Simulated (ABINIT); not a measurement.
# Quasiparticle gap of CsPbI2Br (P4/mmm) in ABINIT

How does a plane-wave GW calculation on CsPbI2Br (P4/mmm) run from the first input to the gap?

Main program and level: ABINIT 10.8.3; PBE and many-body steps on it, plane waves.

**1. Starting point**

It takes space group P4/mmm (No. 123, tetragonal). Conventional cell: a = 6.375 Å, b = 6.375 Å, c = 5.962 Å, α = 90.00°, β = 90.00°, γ = 90.00°. Cs has 8 I at 4.36 Å and 4 Br at 4.51 Å nearest. Nearest to Pb lie 2 Br at 2.98 Å and 4 I at 3.19 Å. Nearest to I lie 2 Pb at 3.19 Å and 4 Cs at 4.36 Å. Nearest to Br lie 2 Pb at 2.98 Å and 4 Cs at 4.51 Å. Farther neighbours and most contacts between anions are not listed.

The cell and positions are those that the Materials Project relaxed with its own functionals (PBE, PBE+U or r2SCAN), kept fixed. Spin-orbit coupling is left out unless a step names it.

**2. Ground state**

This step: ABINIT 10.8.3; DFT, PBE, plane waves, norm-conserving pseudopotentials.

The ground-state density comes first.

File run.abi:

```
acell 3*1.0 Angstrom
rprim 
  6.375296000000 0.000000000000 0.000000000000
  0.000000000000 6.375296000000 0.000000000000
  0.000000000000 0.000000000000 5.962220000000
ntypat 4
znucl 55 82 53 35
natom 5
typat 1 2 3 3 4
xred 
  0.500000000000 0.500000000000 0.500000000000
  0.000000000000 0.000000000000 0.000000000000
  0.000000000000 0.500000000000 0.000000000000
  0.500000000000 0.000000000000 0.000000000000
  0.000000000000 0.000000000000 0.500000000000
pp_dirpath "pseudos"
pseudos "Cs.upf, Pb.upf, I.upf, Br.upf"
ecut 34
ngkpt 4 4 4
nshiftk 1
shiftk 0 0 0
kptopt 1
chksymbreak 0
nband 55
occopt 1
tolvrs 1e-08
nstep 60
prtwf 0
optforces 0
optstress 0
indata_prefix "in"
outdata_prefix "out"
tmpdata_prefix "tmp"
```

On the command line:

```bash
OMP_NUM_THREADS=1 mpirun -n 4 abinit run.abi > log
```

Numbers of over 12 decimals in the logs are rounded to 6 here.

The program printed:

```text
.Version 10.8.3 of ABINIT. v10.8.2 released Aug 2026.

 Symmetries : space group P4/m m m (#123); Bravais tP (primitive tetrag.)
================================================================================
 Values of the parameters that define the memory need of the present run
     intxc =       0    ionmov =       0      iscf =       7    lmnmax =       8
     lnmax =       8     mgfft =      64  mpssoang =       4    mqgrid =    3163
     natom =       5  nloc_mem =       1    nspden =       1   nspinor =       1
    nsppol =       1      nsym =      16    n1xccc =    2501    ntypat =       4
    occopt =       1   xclevel =       2
-    mband =          55        mffmem =           1         mkmem =           5
       mpw =       15510          nfft =      245760          nkpt =          18
================================================================================
  Rough estimation (10% accuracy) of disk space for files :
================================================================================

--------------------------------------------------------------------------------
------------- Echo of variables that govern the present computation ------------
--------------------------------------------------------------------------------
 -outvars: echo values of preprocessed input variables --------
            acell      1.8897261259E+00  1.8897261259E+00  1.8897261259E+00 Bohr

      chksymbreak           0
             ecut      3.40000000E+01 Hartree
-          fftalg         312

              ixc     -101130
              kpt      0.00000000E+00  0.00000000E+00  0.00000000E+00
                       2.50000000E-01  0.00000000E+00  0.00000000E+00
                       5.00000000E-01  0.00000000E+00  0.00000000E+00
                       2.50000000E-01  2.50000000E-01  0.00000000E+00
                       5.00000000E-01  2.50000000E-01  0.00000000E+00
                       5.00000000E-01  5.00000000E-01  0.00000000E+00
                       0.00000000E+00  0.00000000E+00  2.50000000E-01
                       2.50000000E-01  0.00000000E+00  2.50000000E-01
                       5.00000000E-01  0.00000000E+00  2.50000000E-01
   [... 7 further rows ...]
                       5.00000000E-01  2.50000000E-01  5.00000000E-01
                       5.00000000E-01  5.00000000E-01  5.00000000E-01
         kptrlatt        4    0    0      0    4    0      0    0    4
          kptrlen      4.50678516E+01
P           mkmem           5
            natom           5
            nband          55
            ngfft          64      64      60
             nkpt          18
            nstep          60
             nsym          16
           ntypat           4
              occ      2.000000  2.000000  2.000000  2.000000  2.000000  2.000000
                       2.000000  2.000000  2.000000  2.000000  2.000000  2.000000
                       2.000000  2.000000  2.000000  2.000000  2.000000  2.000000
                       2.000000  2.000000  2.000000  2.000000  2.000000  2.000000
                       2.000000  2.000000  2.000000  2.000000  2.000000  2.000000
                       2.000000  2.000000  2.000000  2.000000  2.000000  2.000000
                       2.000000  2.000000  2.000000  2.000000  2.000000  2.000000
                       2.000000  2.000000  2.000000  2.000000  2.000000  2.000000
                       2.000000  0.000000  0.000000  0.000000  0.000000  0.000000
                       0.000000
        optforces           0
        optstress           0
            prtwf           0
            rprim      6.3752960000E+00  0.0000000000E+00  0.0000000000E+00
[...]
spgroup         123

           tolvrs      1.00000000E-08

             xred      5.0000000000E-01  5.0000000000E-01  5.0000000000E-01
[...]
znucl       55.00000   82.00000   53.00000   35.00000

================================================================================

 chkinp: Checking input parameters for consistency.

================================================================================
== DATASET  1 ==================================================================
-   mpi_nproc: 4, omp_nthreads: 1 (-1 if OMP is not activated)

--- !DatasetInfo
iteration_state: {dtset: 1, }
dimensions: {natom: 5, nkpt: 18, mband: 55, nsppol: 1, nspinor: 1, nspden: 1, mpw: 15510, }
cutoff_energies: {ecut:  34.0, pawecutdg:  -1.0, }
electrons: {nelect:   9.80000000E+01, charge:   0.00000000E+00, occopt:   1.00000000E+00, tsmear:   1.00000000E-02, }

 Real(R)+Recip(G) space primitive vectors, cartesian coordinates (Bohr,Bohr^-1):
 R(1)= 12.0475634  0.0000000  0.0000000  G(1)=  0.0830043  0.0000000  0.0000000
 R(2)=  0.0000000 12.0475634  0.0000000  G(2)=  0.0000000  0.0830043  0.0000000
 R(3)=  0.0000000  0.0000000 11.2669629  G(3)=  0.0000000  0.0000000  0.0887551
 Unit cell volume ucvol=  1.6353296E+03 bohr^3
 Angles (23,13,12)=  9.00000000E+01  9.00000000E+01  9.00000000E+01 degrees

 getcut: wavevector=  0.0000  0.0000  0.0000  ngfft=  64  64  60
         ecut(hartree)=     34.000   => boxcut(ratio)=   2.02384

--- Pseudopotential description ------------------------------------------------
- Cs Generated using ONCVPSP code by D. R. Hamann
- 55.00000   9.00000  171031                  znucl, zion, pspdat
[...]
12 -101130 3 -1 1188                          pspcod,pspxc,lmax,lloc,mmax
     nproj     2     2     2     2
  pspatm : epsatm=   25.72445091
         --- l  ekb(1:nproj) -->
[...]
pspatm: atomic psp has been read  and splines computed

- Br Generated using ONCVPSP code by D. R. Hamann
- 35.00000  17.00000  171031                  znucl, zion, pspdat
12 -101130 2 -1 1098                          pspcod,pspxc,lmax,lloc,mmax
     nproj     2     2     2     0
  pspatm : epsatm=   32.00824270
         --- l  ekb(1:nproj) -->
[...]
pspatm: atomic psp has been read  and splines computed

   1.30822163E+04                                ecore*ucvol(ha*bohr**3)
--------------------------------------------------------------------------------

_setup2: Arith. and geom. avg. npw (full set) are   15489.672   15489.665

================================================================================

--- !BeginCycle
iteration_state: {dtset: 1, }
solver: {iscf: 7, nstep: 60, nline: 4, wfoptalg: 0, }
tolerances: {tolvrs: 1.00E-08, }

     iter   Etot(hartree)      deltaE(h)  residm     vres2
 ETOT  1  -988.08698486200    -9.881E+02 1.558E+00 1.608E+03
 ETOT  2  -993.70778000267    -5.621E+00 1.933E-02 6.379E+02
 ETOT  3  -993.78037536344    -7.260E-02 7.633E-03 1.553E+02
 ETOT  4  -993.78657589749    -6.201E-03 2.118E-03 4.863E+01
 ETOT  5  -993.78874744095    -2.172E-03 6.692E-04 1.213E+01
 ETOT  6  -993.78909562038    -3.482E-04 5.209E-04 2.680E+00
 ETOT  7  -993.78916579906    -7.018E-05 3.713E-04 2.772E-01
 ETOT  8  -993.78917418542    -8.386E-06 4.265E-04 2.006E-02
 ETOT  9  -993.78917483623    -6.508E-07 7.116E-04 1.682E-03
 ETOT 10  -993.78917491059    -7.436E-08 6.491E-04 1.878E-04
 ETOT 11  -993.78917492284    -1.225E-08 6.947E-04 4.171E-05
 ETOT 12  -993.78917492478    -1.933E-09 4.050E-04 1.091E-05
 ETOT 13  -993.78917492508    -3.002E-10 8.063E-04 1.699E-06
 ETOT 14  -993.78917492526    -1.870E-10 3.127E-04 1.175E-07
 ETOT 15  -993.78917492522     4.070E-11 6.450E-04 4.134E-09

 At SCF step   15       vres2   =  4.13E-09 < tolvrs=  1.00E-08 =>converged.

--- !ResultsGS
iteration_state: {dtset: 1, }
comment   : Summary of ground state results
lattice_vectors:
- [ 12.0475634,   0.0000000,   0.0000000, ]
- [  0.0000000,  12.0475634,   0.0000000, ]
- [  0.0000000,   0.0000000,  11.2669629, ]
lattice_lengths: [  12.04756,   12.04756,   11.26696, ]
lattice_angles: [ 90.000,  90.000,  90.000, ] # degrees, (23, 13, 12)
lattice_volume:   1.6353296E+03
convergence: {deltae:  4.070E-11, res2:  4.134E-09, residm:  6.450E-04, diffor:  0.000E+00, }
etotal    :  -9.93789175E+02
entropy   :   0.00000000E+00
fermie    :   8.79200777E-02
cartesian_stress_tensor: null
pressure_GPa: null
xred      :
- [  5.0000E-01,   5.0000E-01,   5.0000E-01, Cs]
- [  0.0000E+00,   0.0000E+00,   0.0000E+00, Pb]
- [  0.0000E+00,   5.0000E-01,   0.0000E+00,  I]
- [  5.0000E-01,   0.0000E+00,   0.0000E+00,  I]
- [  0.0000E+00,   0.0000E+00,   5.0000E-01, Br]
cartesian_forces: null
force_length_stats: {min: null, max: null, mean: null, }

 Integrated electronic density in atomic spheres:
 ------------------------------------------------
 Atom  Sphere_radius  Integrated_density
[...]
================================================================================

 ----iterations are completed or convergence reached----

 Mean square residual over all n,k,spin=   11.661E-07; max=  64.495E-05
 reduced coordinates (array xred) for    5 atoms
       0.500000000000      0.500000000000      0.500000000000
       0.000000000000      0.000000000000      0.000000000000
       0.000000000000      0.500000000000      0.000000000000
       0.500000000000      0.000000000000      0.000000000000
       0.000000000000      0.000000000000      0.500000000000
 rms dE/dt=  0.0000E+00; max dE/dt=  0.0000E+00; dE/dt below (all hartree)
    1       0.000000000000      0.000000000000      0.000000000000
    2       0.000000000000      0.000000000000      0.000000000000
    3       0.000000000000      0.000000000000      0.000000000000
    4       0.000000000000      0.000000000000      0.000000000000
    5       0.000000000000      0.000000000000      0.000000000000

 cartesian coordinates (angstrom) at end:
    1      3.187648     3.187648     2.981110
    2      0.000000     0.000000     0.000000
    3      0.000000     3.187648     0.000000
    4      3.187648     0.000000     0.000000
    5      0.000000     0.000000     2.981110
 length scales=  1.889726125908  1.889726125908  1.889726125908 bohr
              =  1.000000000000  1.000000000000  1.000000000000 angstroms
 prteigrs : about to open file out_EIG
 Fermi (or HOMO) energy (hartree) =   0.08792   Average Vxc (hartree)=  -0.28071
 Eigenvalues (hartree) for nkpt=  18  k points:
 kpt#   1, nband= 55, wtk=  0.01563, kpt=  0.0000  0.0000  0.0000 (reduced coord)
  -6.35505   -6.35502   -5.04108   -4.39881   -4.39881   -4.39555   -4.39555   -4.39542
  -4.39540   -2.89843   -2.89843   -2.89807   -2.11670   -2.11504   -2.11504   -2.11047
  -2.11046   -1.52678   -1.52647   -1.52571   -1.52511   -1.52511   -1.52437   -1.52221
  -1.52202   -1.52202   -1.52176   -0.69694   -0.52639   -0.52559   -0.52366   -0.52313
  -0.52313   -0.42242   -0.35119   -0.33549   -0.21113   -0.21101   -0.21101   -0.16486
  -0.04946   -0.04102   -0.04102    0.03061    0.03061    0.03961    0.04009    0.04109
   0.04109    0.20408    0.23713    0.25176    0.25931    0.26608    0.26608
 prteigrs : prtvol=0 or 1, do not print more k-points.

--- !EnergyTerms
iteration_state     : {dtset: 1, }
comment             : Components of total free energy in Hartree
kinetic             :  3.53099158949823E+02
hartree             :  4.16972275895042E+02
xc                  : -1.42359144396539E+02
Ewald energy        : -3.83681183242736E+02
psp_core            :  7.99974270940041E+00
local_psp           : -1.19434648052235E+03
non_local_psp       : -5.14735443178594E+01
total_energy        : -9.93789174925224E+02
total_energy_eV     : -2.70423810859650E+04
band_energy         : -1.67431476306265E+02

== END DATASET(S) ==============================================================
================================================================================

 -outvars: echo values of variables after computation  --------
           etotal     -9.9378917493E+02
            nband          55
             nkpt          18
          spgroup         123
 [... the other variables as echoed above ...]

 Calculation completed.
```

Elapsed: 5.4 min, on 4 MPI ranks of Intel Xeon Platinum 8375C at 2.90GHz (Ice Lake), shared host; peak memory 0.75 GiB.

This step gave:

```yaml
total_energy: -27042.3811 eV
gap: 1.485 eV
k_of_the_valence_top: 0.5, 0.5, 0.5
k_of_the_conduction_bottom: 0.5, 0.5, 0.5
least_direct_gap: 1.485 eV
```

The gap is direct, at (0.500, 0.500, 0.500).

(Continued in part 2 of 3.)

[Paths, hosts, dates, memory and timing lines, banners, echoed tables and standing remarks are left out of the program output.]

[Logs are printed without paths, hosts, clocks, repeated set-up lines and the standing remarks that a program may print on its own settings, such as how far it seeks lower states.]

[Runs of the session that timed out or met a known fault of the program may be left out.]

[Hosts, paths, dates, database ids (printed as entryN), source tags and the programs' standing remarks are cut or masked in the printed files.]

[G0W0 gaps are taken among the corrected bands and points alone; a level outside them can change the order at an edge.]

[Where the unnamed code stands beside ABINIT at settings called matched, ABINIT's density can come from a denser mesh and the files from another edition; pairs whose starting gaps differed by over 0.03 eV were left out, so agreement reads better than it is.]
